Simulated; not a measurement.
# Angle-resolved view of the (111) face of CsCl-type NbRu (slab Nb5Ru6), part 2 of 3

Aim: the bands that angle-resolved photoemission would see on the (111) face of CsCl-type NbRu (slab Nb5Ru6), and the vacuum level.

DFT, PBEsol, plane-wave PAW, default files, scalar-relativistic (the session's first sound run).

So far, work function, upper face (eV): step 3 (relaxing the atoms) 4.44.

## (4) Bands by layer (continued)

A(k,E), total over k along the path and E. Zero: Fermi level.

Ten even steps from '_' (0.0 eV⁻¹) to '@' (13.1 eV⁻¹), each cell a mean:
```
**######**++==--------==++++==--==****##%%%%%%##**++++******
**++++++******####**++==----==**##**++++==--::::--++++++++**
====++++**++**++----==++++++++==--==++--::::::----==++++++==
++==++============++++**####++++++======++++====--::--====++
----::::::::::::::::..........::::::::::------==----::::----
----::------------::__________..::------::::::::::::::------
**####**++========++**++++++++++======--::::::::::==++**##**
......--++####**++====++**++==========++**++========----....
%%####**++====++##%%%%******##%%##**++++++++****++++**++##%%
##**++****####****####%%%%%%##****##%%%%%%**++++******######
++++++++++====--======++****++==--======++**########**++++==
####%%%%##********####%%%%%%####****##****##%%@@%%@@%%%%%%##
++++====++++====++++**************++++**########**++==++++++
::--------==++++==::....____..::==++++==++**++========----::
****++++######====================--==++==----++++++++++****
++++++==----------::__________..--------::--::::::::--++++++
________....__..::::----------::::::....::::..::......______
__________....______............______..____________________
______________..__________________..________________________
________________....__________....__________________________
______________________........______________________________
____________________________________________________________
```
Columns: k along the path (Å⁻¹) from 0 to 2.20; rows upwards: E (eV) from -7.7 to 1.19.

A(k,E), top over k along the path and E. Zero: Fermi level.

Values in eV⁻¹, 12 rows by 16 columns, each cell a mean:
```
2.2 2.2 2.2 2.1 1.9 1.4 1.5 1.4 1.8 2.2 2.4 2.1 1.9 1.9 1.8 2.2
2.3 2.3 2.1 1.9 1.6 1.8 2.2 2.0 1.6 1.5 1.2 1.1 1.1 1.4 2.3 2.3
1.3 1.0 1.0 1.4 1.5 1.6 1.6 1.6 1.7 1.8 1.6 1.8 1.9 1.4 1.2 1.2
2.6 2.6 2.3 2.0 2.4 2.8 2.9 2.8 2.6 2.2 1.7 1.2 1.1 1.6 2.5 2.6
1.9 2.1 2.2 2.2 2.4 2.3 2.3 2.3 2.4 2.5 2.3 2.5 2.6 2.4 1.9 2.0
1.8 1.8 2.2 2.2 2.1 2.2 2.4 2.3 2.0 2.2 2.7 2.8 2.5 2.7 2.1 1.8
2.6 2.6 2.4 2.1 2.0 2.0 1.8 1.9 2.0 2.1 2.1 2.4 2.8 2.7 2.7 2.6
1.5 1.5 1.5 1.7 1.5 1.3 1.2 1.3 1.3 1.4 1.5 1.5 1.4 1.5 1.5 1.6
0.9 0.9 0.9 0.9 0.8 0.6 0.5 0.5 0.7 1.0 0.9 0.8 0.6 0.7 0.8 0.9
0.0 0.0 0.1 0.2 0.3 0.5 0.6 0.5 0.5 0.2 0.2 0.1 0.1 0.1 0.0 0.0
0.0 0.0 0.0 0.0 0.2 0.1 0.1 0.1 0.2 0.1 0.0 0.0 0.0 0.0 0.0 0.0
0.0 0.0 0.0 0.0 0.0 0.0 0.2 0.1 0.0 0.0 0.0 0.0 0.0 0.0 0.0 0.0
```
Columns: k along the path (Å⁻¹) from 0 to 2.20; rows upwards: E (eV) from -7.7 to 1.19.

A(k,E), middle over k along the path and E. Zero: Fermi level.

Values in eV⁻¹, 12 rows by 16 columns, each cell a mean:
```
3.5 3.7 3.3 2.9 2.7 2.5 2.5 2.5 2.7 3.1 3.3 3.1 2.8 3.1 3.5 3.5
2.1 2.0 2.3 2.6 2.3 2.1 2.3 2.3 2.0 2.3 2.3 2.2 2.1 2.0 2.2 2.1
0.8 0.9 0.8 0.9 0.7 0.5 0.3 0.4 0.7 1.0 1.2 1.4 1.5 1.1 0.8 0.7
1.7 1.9 2.1 2.1 1.5 1.2 1.0 1.0 1.3 1.8 1.6 1.0 0.9 1.3 1.8 1.7
3.0 2.9 2.5 2.4 3.1 2.8 2.2 2.4 2.9 2.7 2.1 2.1 2.0 1.9 2.3 3.0
3.5 3.1 2.7 2.4 2.2 2.9 3.7 3.4 2.4 2.4 2.7 2.7 2.4 3.2 3.6 3.7
3.0 3.3 3.1 2.9 3.7 5.2 5.9 5.5 4.6 4.0 3.7 4.2 5.2 4.3 3.5 3.1
2.2 2.1 3.1 3.4 2.7 1.7 1.2 1.4 2.1 2.4 2.8 3.2 3.0 2.9 2.3 2.3
3.3 3.5 2.6 2.2 2.0 1.6 1.1 1.3 1.8 2.4 2.2 2.3 1.8 2.3 3.0 3.3
0.1 0.1 0.6 0.8 0.4 0.5 0.9 0.7 0.5 0.5 0.9 0.3 0.4 0.2 0.1 0.1
0.0 0.0 0.0 0.2 0.8 0.6 0.2 0.4 0.8 0.5 0.1 0.0 0.0 0.0 0.0 0.0
0.0 0.0 0.0 0.0 0.0 0.2 0.7 0.5 0.1 0.0 0.0 0.0 0.0 0.0 0.0 0.0
```
Columns: k along the path (Å⁻¹) from 0 to 2.20; rows upwards: E (eV) from -7.7 to 1.19.

Peaks of A(k,E) at the labelled points: for each region the eleven nearest the zero at most, each over 6 % of that point's highest, and the highest may be left out; weight and spread sum the levels within three half widths or 0.3 eV, so near peaks share levels. Peaks of the spectral function, the first 40 of 88 rows:

```tsv
point	weight on	E (eV)	A (1/eV)	weight near the peak	rms spread of levels (eV)
K	total	-1.5	13.97	4	0.107
K	total	-1.28	12.46	6	0.146
K	total	-1.14	14.55	4	0.073
K	total	-0.5	13.24	2	0
K	total	-0.16	13.65	4	0.099
K	total	0.04	11.27	4	0.099
K	total	0.42	13.57	4	0.12
K	total	0.66	12.8	6	0.188
K	total	0.88	14	6	0.178
K	total	1.1	13.99	5	0.171
K	top	-1.5	5.209	1.436	0.105
K	top	-1.3	4.28	2.134	0.147
K	top	-1.14	5.039	1.381	0.075
K	top	-0.5	5.102	0.778	0
K	top	-0.14	4.296	1.422	0.1
K	top	0.06	4.393	1.422	0.1
K	top	0.42	3.285	0.85	0.117
K	top	0.66	2.559	1.446	0.198
K	top	0.88	4.096	1.58	0.169
K	top	1.1	4.255	1.516	0.171
K	middle	-1.5	2.8	0.827	0.112
K	middle	-1.26	3.114	1.341	0.144
K	middle	-1.14	3.736	0.951	0.067
K	middle	-0.5	2.324	0.337	0
K	middle	-0.16	4.527	0.985	0.086
K	middle	0.02	2.144	0.985	0.086
K	middle	0.42	6.126	1.948	0.12
K	middle	0.66	6.36	2.687	0.181
K	middle	0.88	5.25	2.452	0.179
K	middle	1.1	4.822	1.773	0.172
Γ	total	-2.12	8.238	3	0.081
Γ	total	-1.66	31.59	6	0.104
Γ	total	-1.38	7.572	6	0.104
Γ	total	-0.28	25.19	4	0.007
Γ	total	0.04	7.574	3	0.138
Γ	total	0.32	14.2	4	0.148
Γ	total	0.42	9.522	3	0.049
Γ	total	0.86	13.18	2	0
Γ	total	1.18	14.34	4	0.072
Γ	top	-2.12	2.127	0.853	0.077
```

The DOS has structure finer than the step of the table below, so its rows give means over 0.25 eV, whole bins alone (the curve runs from -8.93 to 0.975 eV). Peaks (eV: height): total -4.625: 14.9, -3.625: 23.6, -2.525: 21.9, -1.625: 15.4; Ru 4d -4.425: 7.72, -3.625: 14.6, -2.525: 14.8, -1.625: 10.6; Nb 4d -4.625: 5.18, -3.625: 7.52, -2.525: 5.26; Ru 5s -4.825: 1.39, -3.725: 0.814, -2.425: 0.999, 0.075: 1.09; Nb 5s -4.825: 1.31, -2.425: 0.509, -0.425: 1.27.

* holds the states left over by the projection beside any projected weight of its own, shared among the starred shells. DOS against E, zero at the Fermi level; means over each step; values in states/eV/cell:

```tsv
E (eV)	total	Ru 4d	Nb 4d	Ru 5s	Nb 5s	Nb 5p*	Ru 5p*
-7.75	0	0	0	0	0	0	0
-7.50	9.0e-4	0	0	3.7e-4	5.2e-4	5.8e-6	3.6e-6
-7.25	0.0617	2.0e-4	2.6e-4	0.0254	0.0352	4.3e-4	2.6e-4
-7.00	0.391	0.00157	0.00201	0.161	0.221	0.00331	0.00194
-6.75	0.550	0.00326	0.00415	0.226	0.307	0.00613	0.00342
-6.50	0.615	0.00709	0.00867	0.252	0.333	0.00934	0.00494
-6.25	0.578	0.0111	0.0129	0.235	0.304	0.0102	0.00525
-6.00	0.998	0.0368	0.0410	0.399	0.492	0.0191	0.00978
-5.75	1.53	0.137	0.142	0.558	0.652	0.0272	0.0142
-5.50	4.15	1.23	1.16	0.844	0.849	0.0471	0.0242
-5.25	7.92	3.20	2.63	1.03	0.951	0.0714	0.0345
-5.00	10.8	4.71	3.55	1.19	1.15	0.0986	0.0531
-4.75	13.5	6.18	4.57	1.34	1.18	0.130	0.0763
-4.50	14.4	7.57	4.96	0.812	0.898	0.121	0.0811
-4.25	11.8	6.62	3.76	0.417	0.806	0.0969	0.0763
-4.00	10.9	6.23	3.34	0.453	0.701	0.0875	0.0775
-3.75	20.2	12.1	6.44	0.739	0.609	0.143	0.126
-3.50	20.8	13.0	6.66	0.529	0.377	0.152	0.132
-3.25	17.3	11.1	5.37	0.340	0.277	0.138	0.119
-3.00	13.0	8.55	3.63	0.342	0.304	0.117	0.0915
-2.75	15.9	10.7	4.02	0.544	0.344	0.160	0.125
-2.50	21.3	14.3	5.14	0.923	0.478	0.257	0.184
-2.25	16.9	11.1	4.04	0.882	0.433	0.237	0.180
-2.00	11.7	7.56	2.75	0.725	0.336	0.202	0.168
-1.75	14.1	9.38	3.22	0.716	0.349	0.229	0.194
-1.50	13.7	9.75	2.56	0.608	0.392	0.210	0.183
-1.25	10.8	8.17	1.60	0.417	0.375	0.152	0.133
-1.00	7.45	5.85	0.867	0.299	0.261	0.0934	0.0855
-0.75	3.93	2.61	0.634	0.222	0.362	0.0515	0.0508
-0.50	9.43	5.09	2.62	0.434	0.995	0.132	0.159
-0.25	11.6	6.15	3.77	0.544	0.767	0.172	0.207
0.00	12.1	5.50	4.96	0.891	0.324	0.200	0.232
0.25	12.9	5.56	5.88	0.789	0.244	0.185	0.222
0.50	14.0	5.52	7.27	0.504	0.250	0.195	0.246
0.75	15.2	5.61	8.28	0.470	0.300	0.235	0.292
```

Sums over each group's atoms; a table of it gives point samples, which can step over narrow peaks. Table of DOS of the group by E, zero at the Fermi level; 7 of 14 lines; values in states/eV:

```tsv
E (eV)	middle: Ru 4d	other layers: Ru 4d	other layers: Nb 4d	layer 3: Ru 4d	layer 1: Ru 4d	middle: Nb 4d	layer 2: Nb 4d
-8.88	0	0	0	0	0	0	0
-8.47	0	0	0	0	0	0	0
-8.07	0	0	0	0	0	0	0
-7.67	0	0	0	0	0	0	0
-7.28	4.3e-5	2.6e-5	6.8e-5	2.4e-5	0	4.7e-5	6.1e-6
-6.88	8.2e-4	8.5e-4	0.00189	6.6e-4	1.9e-4	8.1e-4	5.2e-4
-6.47	0.00232	0.00280	0.00584	0.00196	8.4e-4	0.00170	0.00214
-6.08	0.00857	0.00865	0.0184	0.00596	0.00268	0.00511	0.00538
-5.67	0.111	0.0563	0.144	0.0384	0.0180	0.0610	0.0229
-5.28	1.87	0.602	1.60	0.418	0.184	0.767	0.230
-4.88	2.85	1.20	2.69	0.729	0.469	0.859	0.418
-4.47	3.25	2.22	3.30	1.50	0.719	1.03	0.656
-4.08	2.12	1.67	1.89	1.09	0.571	0.552	0.442
-3.88	3.07	2.66	3.00	1.74	0.918	0.779	0.796
-3.48	5.64	3.51	3.92	2.02	1.49	1.40	1.17
-3.08	3.61	2.88	2.22	1.54	1.33	0.846	1.07
-2.67	3.84	4.44	2.74	2.04	2.41	0.675	1.20
-2.27	3.46	4.07	2.45	1.48	2.59	0.875	0.925
-1.88	1.81	2.95	1.77	1.04	1.91	0.436	0.661
-1.48	1.92	3.87	1.39	1.58	2.29	0.459	0.581
-1.07	1.15	3.01	0.601	1.59	1.42	0.282	0.225
-0.68	0.458	0.873	0.376	0.405	0.467	0.279	0.173
-0.28	1.14	2.61	1.96	1.27	1.34	0.672	1.10
-0.07	1.48	1.98	2.19	1.10	0.882	1.07	1.23
0.12	2.26	1.62	2.65	0.989	0.634	1.35	1.50
0.53	2.52	1.47	3.99	1.04	0.425	2.01	1.37
0.93	2.18	1.93	5.41	1.20	0.730	2.11	2.02
```

This run's widths, added to any smearing of the DOS itself: Gaussian 0.45 eV, Lorentzian 0.1 eV plus 0.03 an eV of depth. The intensity by binding energy, zero at the Fermi level; values in % of the maximum within 13 eV:

```tsv
binding energy (eV)	21.2 eV	150 eV	1486.7 eV	8047.8 eV
-1.0	1.17	1.23	1.21	1.34
-0.5	3.07	3.17	2.99	3.37
0.0	31.1	31.7	28.9	32.9
0.5	42.5	45.5	43.5	52.7
1.0	38.7	43.4	46.9	49.2
1.5	63.9	70.0	73.2	74.9
2.0	70.5	75.6	76.8	80.5
2.5	92.6	97.5	99.6	99.5
3.0	82.7	84.6	85.5	81.0
3.5	99.6	99.7	99.4	94.6
4.0	72.5	73.2	71.7	77.0
4.5	65.4	66.3	63.0	78.0
5.0	47.9	49.7	45.8	70.3
5.5	19.9	22.2	19.7	41.3
6.0	4.77	6.77	5.62	19.7
6.5	2.02	3.38	2.73	11.9
7.0	1.21	2.03	1.65	7.05
7.5	0.822	1.03	0.922	2.31
8.0	0.611	0.686	0.640	1.14
8.5	0.477	0.522	0.493	0.787
```

Maxima picked by a test of local sharpness, so broad peaks and shoulders can be missing; peaks within 0.45 eV of a curve's cut are left out. Valence peaks, by row:

```tsv
photon energy (eV)	binding energy (eV)	height (% of the maximum within 13 eV)	main shell	its share (%)
21.2	4.45	65.77	Nb 4d	52.54
21.2	3.5	100	Ru 4d	52.6
21.2	2.5	93.01	Ru 4d	60.33
21.2	0.3	49.07	Nb 4d	50.18
150	4.45	66.55	Ru 4d	53.4
150	3.55	100	Ru 4d	60.21
150	2.5	97.96	Ru 4d	67.09
150	0.3	51.35	Ru 4d	55.67
1487	3.5	99.69	Ru 4d	78.51
1487	2.5	100	Ru 4d	82.62
1487	1.65	75.62	Ru 4d	84.54
1487	0.35	47.9	Ru 4d	75.11
8048	4.65	79.69	Ru 4d	43.4
8048	3.55	95.54	Ru 4d	65.88
8048	2.45	100	Ru 4d	66.15
8048	0.35	57.2	Ru 4d	50.58
```

The planar mean, electrostatic potential oscillates, so the rows of the table below give means over windows of 1 Å about each position, cut where the curve ends. Its maxima inside the range that stand out by 2 % of the span (Å: eV): 9.9: -12.2, 11.6: -11.7, 13.3: -12.2. Its minima: 7.8: -17.0, 10.4: -14.0, 12.8: -14.0, 15.4: -17.0.

From the Fermi level. Planar mean, electrostatic potential against z; means over each step:

z (Å), planar mean, electrostatic potential (eV) and a bar from the least value:
```
        0        4.4 ##############################
        1        4.4 ##############################
        2        4.4 ##############################
        3        4.4 ##############################
        4        4.4 ##############################
        5        4.4 ##############################
        6        3.5 #############################
        7       -6.0 ##############
        8      -15.5 
        9      -13.7 ###
       10      -13.0 ####
       11      -13.2 ###
       12      -12.8 ####
       13      -13.2 ###
       14      -13.5 ###
       15      -15.1 #
       16       -9.2 #########
       17        2.9 ############################
       18        4.3 ##############################
       19        4.4 ##############################
       20        4.4 ##############################
       21        4.4 ##############################
       22        4.4 ##############################
       23        4.4 ##############################
```

Shapes are the site's partial DOS without matrix elements, which overweights lines from ligand s bands. Intensity against emission energy less the core level's binding energy, zero at the Fermi level; read off at these points; values in % of the unpolarised maximum:

```tsv
emission energy less the core level's binding energy (eV)	Ru L-beta2	Nb L-beta2
-8.93	5.84	5.36
-8.62	6.53	6.05
-8.32	7.36	6.89
-8.12	8.00	7.56
-7.83	9.15	8.77
-7.53	10.6	10.3
-7.22	12.3	12.3
-7.03	13.8	14.0
-6.72	16.5	17.2
-6.42	20.1	21.7
-6.12	24.8	27.8
-5.83	30.8	36.2
-5.62	35.7	43.0
-5.33	44.0	54.7
-5.03	53.1	66.5
-4.72	62.4	77.0
-4.42	71.5	85.4
-4.22	77.3	90.0
-3.92	85.3	95.8
-3.62	92.0	99.4
-3.33	96.7	99.7
-3.12	98.6	98.2
-2.83	100.0	94.4
-2.73	100.0	92.8
-2.52	99.3	89.3
-2.23	96.6	82.9
-1.93	92.0	75.5
-1.73	88.1	70.2
-1.43	81.2	62.5
-1.12	73.3	55.8
-0.82	64.8	51.0
-0.53	56.3	47.5
-0.33	50.7	44.8
-0.03	42.2	38.6
0.28	34.1	30.8
0.57	27.1	23.6
0.78	23.4	19.8
1.07	18.9	15.4
1.38	15.5	12.4
```

Sums over each group's atoms; left-over states aren't shared out by site. Site centres, by row:

```tsv
group	element	shell	occupied states	centre of occupied part (eV)	centre up to the window's top (eV)
layer 1	Ru	5s	0.703	-2.636	-1.984
layer 1	Ru	4d	7.26	-2.342	-2.116
layer 2	Nb	5s	0.8515	-2.959	-2.674
layer 2	Nb	4d	3.937	-2.641	-1.665
layer 3	Ru	5s	0.6869	-3.785	-3.215
layer 3	Ru	4d	7.258	-2.703	-2.253
middle	Ru	5s	1.367	-4.213	-3.87
middle	Ru	4d	14.48	-3.154	-2.606
middle	Nb	5s	0.7337	-4.388	-4.102
middle	Nb	4d	4.034	-3.097	-1.883
other layers	Nb	5s	2.341	-3.745	-3.424
other layers	Nb	4d	11.98	-3.138	-2.148
other layers	Ru	5s	1.39	-3.204	-2.565
other layers	Ru	4d	14.52	-2.523	-2.187
```

Window up to 1.0 eV. Shell moments, by row:

```tsv
element	shell	occupied states an atom	centre of occupied part (eV)	rms width of occupied part (eV)	centre up to the window's top (eV)	rms width up to the window's top (eV)
Ru	5s	0.6911	-3.536	1.827	-2.962	2.201
Ru	5p*	0.1129	-2.349	1.496	-1.469	1.844
Ru	4d	7.253	-2.733	1.34	-2.331	1.657
Nb	5s	0.7853	-3.694	1.953	-3.385	2.184
Nb	5p*	0.1633	-2.617	1.528	-1.897	1.901
Nb	4d	3.99	-3.032	1.46	-1.993	2.06
```

The spectra weight each projected shell by its atomic cross section (Dirac–Hartree–Slater) and angular factor, for linear light with the analyser at 10° from the polarisation. Broadening, on top of any smearing of the DOS itself: a Gaussian of 0.45 eV and a Lorentzian of 0.1 eV plus 0.03 times the binding energy (full widths), Fermi edge at 300 K. Each atom is damped by exp[−depth/(λ cos θ)], θ = 30° from the normal, λ from the universal curve. Curves are cut 10 eV under the photon energy, above any shell that the free atom's threshold puts out of reach, or at the lower edge of the window: 8.9 eV at 21.2 eV, 8.9 eV at 150 eV, 8.9 eV at 1486.7 eV and 8.9 eV at 8047.8 eV. A star in tables and legends marks shells that hold the states left over by the projection (1.1 % of the filled ones), a stand-in for orbitals that the files don't project on. Dipole terms alone, which is rough above 3 keV; no background, satellites or final-state effects.

Share of each shell in the spectrum's area (%), by photon energy:

```tsv
shell	21.2 eV	150 eV	1486.7 eV	8047.8 eV
Ru 5s	0.1	3.2	1.9	19.1
Ru 4d	55.2	61.2	78.6	55.4
Nb 5s	0.1	2.6	1.5	14.3
Nb 4d	44.6	32.9	17.9	10.5
```

Regions along c: top from 13.8 to 19.7 Å, middle from 9.7 to 13.5 Å.

States with weight above 0.08 nearest the zero at K of the zone, within the window kept, -7.1 to 1.3 eV (levels that the program groups as degenerate share a row):

```tsv
E (eV)	weight, total	weight, top	weight, middle
-1.15	2.00	0.70	0.51
-0.51	2.00	0.78	0.34
-0.15	2.00	0.62	0.69
0.02	1.00	0.36	0.21
0.07	1.00	0.44	0.09
0.43	2.00	0.48	0.92
0.65	1.00	0.22	0.48
0.68	1.00	0.16	0.56
0.89	2.00	0.60	0.74
1.10	2.00	0.61	0.68
```

States with weight above 0.08 nearest the zero at Γ of the zone, within the window kept, -7.1 to 1.3 eV (levels that the program groups as degenerate share a row):

```tsv
E (eV)	weight, total	weight, top	weight, middle
-1.65	2.00	0.86	0.23
-1.65	2.00	0.93	0.10
-1.37	1.00	0.39	0.13
-0.28	2.00	0.91	0.09
-0.27	2.00	0.91	0.09
0.04	1.00	0.40	0.19
0.33	2.00	0.20	1.47
0.43	1.00	0.41	0.15
0.85	2.00	0.18	1.58
1.19	2.00	0.79	0.26
```

The largest force component on a free atom is 0.005 eV/Å, so the atoms are at rest for these settings too. At the Fermi level the DOS is 12.32 states/eV a cell, and on the broadened curves Ru 4d holds 45 % of the total there.

Measured cost: 39 s on 4 threads of Arm Neoverse V2, shared host (SCF, states at listed k-points and DOS, PBEsol, Nb5Ru6, 11 atoms, k-mesh 12×12×1, cutoff 420 eV).

(Continued in part 3 of 3.)

[Logs are printed without paths, hosts, clocks, repeated set-up lines and the standing remarks that a program may print on its own settings, such as how far it seeks lower states.]

[Hosts, paths, dates, database ids (printed as entryN), source tags and the programs' standing remarks are cut or masked in the printed files.]

[Maps of the electrostatic potential energy from the program leave out the sawtooth potential of an applied field or a dipole correction, so their vacuum need not be flat; work functions include it.]
